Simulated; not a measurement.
# Charge state −1 of Ca_Ce in Cs2CeCl6 (P-3m1), part 2 of 2

Aim: the structure, spin and electronic states of Ca_Ce in Cs2CeCl6 (P-3m1) with charge −1. The model is a cell of 54 host atoms with 1 Ce taken out and 1 Ca put in.

Plane-wave PAW DFT, PBEsol+U (5 eV) and PBE0; relaxation and single points of a defect supercell at fixed charge in a uniform background.

So far: The structure; Relaxation, PBEsol+U (5 eV); Single point on the relaxed structure.

In doubt: a part-filled 4f shell, where there is one, can sit in one of many states, so energies may not be the lowest and differences between runs may mislead; derivatives with an open 4f shell can jump between states, which bears on forces and vibrations; the hybrid run may have settled on a false gap or state (step 4), so the values of those runs are not to be relied on; a hybrid run on one k-point (step 4), which bears on gaps, levels and energies; where a d or f shell is part filled, a hybrid can land on a higher state (step 4), so the values of those runs are not to be relied on.

**3. Single point on the relaxed structure (continued)**

Valence density in the ac plane at fractional y = 0.667, through the centre, with atoms of Cs and Ce and Cl and Ca within 0.45 Å of it. It is the smooth field of the valence electrons, not physical close to the nuclei.

Values in e/Å³, 13 rows by 16 columns, each cell a mean:
```
0.0 0.2 0.8 0.6 1.0 1.8 0.8 0.1 0.0 0.2 0.5 0.4 0.1 0.0 0.0 0.0
0.0 0.6 1.4 1.3 0.2 0.2 0.1 0.0 0.1 0.6 0.5 0.9 0.2 0.0 0.0 0.0
0.0 0.2 0.6 0.4 0.1 0.0 0.0 0.0 0.0 0.4 0.8 0.7 0.1 0.0 0.0 0.0
0.5 0.2 0.0 0.0 0.0 0.0 0.0 0.2 0.3 0.1 0.1 0.1 0.0 0.0 0.0 0.3
0.5 0.7 0.1 0.0 0.0 0.0 0.2 1.1 1.3 0.5 0.0 0.0 0.0 0.0 0.2 0.9
0.8 0.5 0.0 0.0 0.4 1.3 0.4 0.9 1.1 0.3 0.0 0.0 0.0 0.0 0.1 0.7
0.1 0.1 0.2 0.1 1.5 5.0 1.1 0.1 0.1 0.1 0.2 0.1 0.0 0.0 0.0 0.1
0.0 0.5 1.3 1.0 0.3 0.6 0.2 0.0 0.1 0.7 0.7 0.8 0.1 0.0 0.0 0.0
0.0 0.5 1.3 0.9 0.1 0.0 0.0 0.0 0.1 0.7 0.7 0.8 0.1 0.0 0.0 0.0
0.2 0.1 0.2 0.1 0.0 0.0 0.0 0.0 0.1 0.1 0.3 0.2 0.0 0.0 0.0 0.1
0.8 0.4 0.0 0.0 0.0 0.0 0.1 0.7 0.9 0.2 0.0 0.0 0.0 0.0 0.2 0.8
0.7 0.5 0.0 0.0 0.2 0.3 0.3 1.3 1.4 0.5 0.0 0.0 0.0 0.0 0.3 0.8
0.3 0.1 0.1 0.1 1.2 2.0 1.1 0.5 0.5 0.1 0.0 0.0 0.0 0.0 0.0 0.3
```
Columns run along a (12.9 Å), rows up along c (12.0 Å). Atoms in or near the plane, at fractional coordinates: Cs at (0.00, 0.14), Cs at (0.65, 0.37), Ce at (0.33, 0.00), Cl at (0.16, 0.38), Cl at (0.50, 0.12), Cs at (0.01, 0.63), Cs at (0.66, 0.86), Ca at (0.33, 0.50), Cl at (0.16, 0.88), Cl at (0.51, 0.62).

**4. Single point on the relaxed structure, PBE0**

Exact exchange opens the gap and lessens the self-interaction that spreads bound carriers; this run is a single point, since a relaxation would cost many times more. This run also reports how far each state near the gap is spread, and the spin density at the nuclei.

The sampling is now the zone centre alone.

qm1_M1.hyb/input.yaml

```yaml
crystal:
  checkpoint: "../qm1_M1.relax_smeared.run"
  host: checkpoint
total_charge: -1
basis:
  ecutwfc: 420
  xc_grid: 2
hamiltonian:
  xc: pbe0
  pseudopotentials: { kind: paw, paw: { folder: soft_1 } }
kpoints:
  mp_grid: { grid: [1, 1, 1] }
magnetization:
  spin_polarized: true
  initial_magnetization: 1
  spin_locking: { lock_magnetization: hard }
scf:
  occupations: { method: fermi_dirac, width: 0.01 }
  max_iter: 100
output:
  forces: true
  charged_corrections:
    epsilon: [3.27, 3.27, 3.08]
    static_epsilon: [9.02, 9.02, 7.33]
    defect_position: [0.333333, 0.666667, 0.5]
  eigenvalues: true
  eigenstates: { localisation: true }
  populations: true
  efg: {}
  write_density: true
  write_potential: true
  volumetric_format: npy
checkpoint:
  write: "../qm1_M1.hyb.run"
  compress: false
  write_wavefunctions: false
  write_every: 100000
```

Launch:

```
> dft run input.yaml --threads 8 --pin off --max-ram 17899MiB --backend cpu --events-out ev --progress --plain --runs-dir out
```

Wall time 16 min (8 threads of Arm Neoverse V2, shared host); peak memory 5.5 GiB.

Under PBE0 at the zone centre alone the largest force component on this structure is 0.15 eV/Å, so it isn't at rest in these settings.

Under PBE0 at the zone centre alone, the highest filled state is spin down, spread over 7 of 54 atoms, and the lowest empty one, 0.97 eV above it, is spin down, spread over 7 of 54 atoms.

The largest moments in the atoms' spheres: Cl14 0.16, Cl11 0.15, Cl46 0.15, Cl50 0.14, Cl16 0.12, Cl53 0.11 μB.

Contact couplings A = (2/3) μ0 ge μB gN μN ρs / (2S h), for each element's most abundant magnetic isotope:

```csv
atom,isotope,distance from the centre (Å),contact spin density (e/Å³),A (MHz)
Cs4,133Cs,4.40,-0.107,-9.4
Cs5,133Cs,4.40,-0.105,-9.2
Cs29,133Cs,4.38,-0.104,-9.1
Cs30,133Cs,4.39,-0.102,-8.9
Cl14,35Cl,2.68,0.0770,5.0
```

Spin density in the ac plane at fractional y = 0.667, through the centre, with atoms of Cs and Ce and Cl and Ca within 0.45 Å of it.

Ten even steps from '0' (-2.56 × 1e-3 e/Å³) to '9' (5.49 × 1e-3 e/Å³), each cell a mean:
```
333333333322223333333333333333333333
333333333333333333333333333333333333
333333333333333333333333333333333333
333333223333333333333333333333333333
333333333333333333333333333333333333
333333333223333322222333333333333333
333333222222222222112223333333333333
333332222222222210001223333333333333
333332222222222104950122333333333333
333333222222222103730122333333333333
333333222222222211111223333333333333
333222222221112222222233333333333333
332221112221122222223333333333333333
322101111222222222233333333333333333
321009930122221222233333333333333333
322004511222221222233333333333333333
322100012222222222233333333333333333
332222222233222222333333333333333333
333332233333333333333333333333333333
333333333333333333333333333333333333
333333333333333322333333333333333333
333333333333333333333333333333333333
333333333332223333333333333333333333
333333333321122333333333333333333333
```
Columns run along a (12.9 Å), rows up along c (12.0 Å). Atoms in or near the plane, at fractional coordinates: Cs at (0.00, 0.14), Cs at (0.65, 0.37), Ce at (0.33, 0.00), Cl at (0.16, 0.38), Cl at (0.50, 0.12), Cs at (0.01, 0.63), Cs at (0.66, 0.86), Ca at (0.33, 0.50), Cl at (0.16, 0.88), Cl at (0.51, 0.62).

**5. Results**

| Property | Result |
| --- | --- |
| charge | −1 |
| total moment | 1.00 μB, locked in the input |
| energy gained in the first finished relaxation of this state as set up | 0.61 eV, from the randomly displaced start |
| largest displacement from the ideal sites (PBEsol+U (5 eV)) | 0.18 Å |
| neighbours of Ca35 (PBEsol+U (5 eV)) | Cl 2.68, Cl 2.68, Cl 2.68, Cl 2.68, Cl 2.69, Cl 2.69 Å |
| move of Ca35 off its site | 0.00 Å |
| states at the filling edge (PBEsol+U (5 eV), one point at (¼, ¼, ¼)) | filled in part |
| largest moment in an atom's sphere (PBEsol+U (5 eV), one point at (¼, ¼, ¼)) | 0.13 μB on Cl16, 2.7 Å from the centre; 5 others come within a tenth of that |
| highest filled state at the first k-point (PBE0, zone centre alone) | spin down, spread over 7 of 54 atoms |
| lowest empty state at the first k-point (PBE0, zone centre alone) | 0.97 eV above it, spin down, spread over 7 of 54 atoms |
| largest moment in an atom's sphere (PBE0, zone centre alone) | 0.16 μB on Cl14, 2.7 Å from the centre; 3 others come within a tenth of that |

In words: At charge −1 the cell relaxes by 0.61 eV from its start (a figure that depends in part on that start) in its first finished relaxation; after the last one (PBEsol+U (5 eV)) atoms stand up to 0.18 Å from the ideal sites; at the first k-point (PBE0, zone centre alone) the highest filled state is spread over 7 of 54 atoms and the lowest empty one lies 0.97 eV above it. The energy fell by 0.611 eV from the randomly displaced start; against the sites as typed, Cs29 ends farthest off, by 0.18 Å, once the mean shift is taken out. Under PBEsol+U (5 eV) at one point at (¼, ¼, ¼), some levels at the filling edge are filled in part, under a smearing of 0.01 eV. Fixed occupations did not converge here, and a width of 0.01 eV did. Limits (PBEsol+U (5 eV) results): one k-point off the zone centre stands for the whole zone; gap and trapping depend on the U chosen (Ce f 5.0 eV); spin–orbit coupling, which can matter with heavy atoms, is left out.

[Logs are printed without paths, hosts, clocks, repeated set-up lines and the standing remarks that a program may print on its own settings, such as how far it seeks lower states.]

[Hosts, paths, dates, database ids (printed as entryN), source tags and the programs' standing remarks are cut or masked in the printed files.]

[A defect's name tells the site on which it was built; relaxed atoms can leave that site.]

[For some hosts the program warned that the k-mesh of the response run may be too coarse for force constants and the static dielectric constant; such warnings are not shown here.]
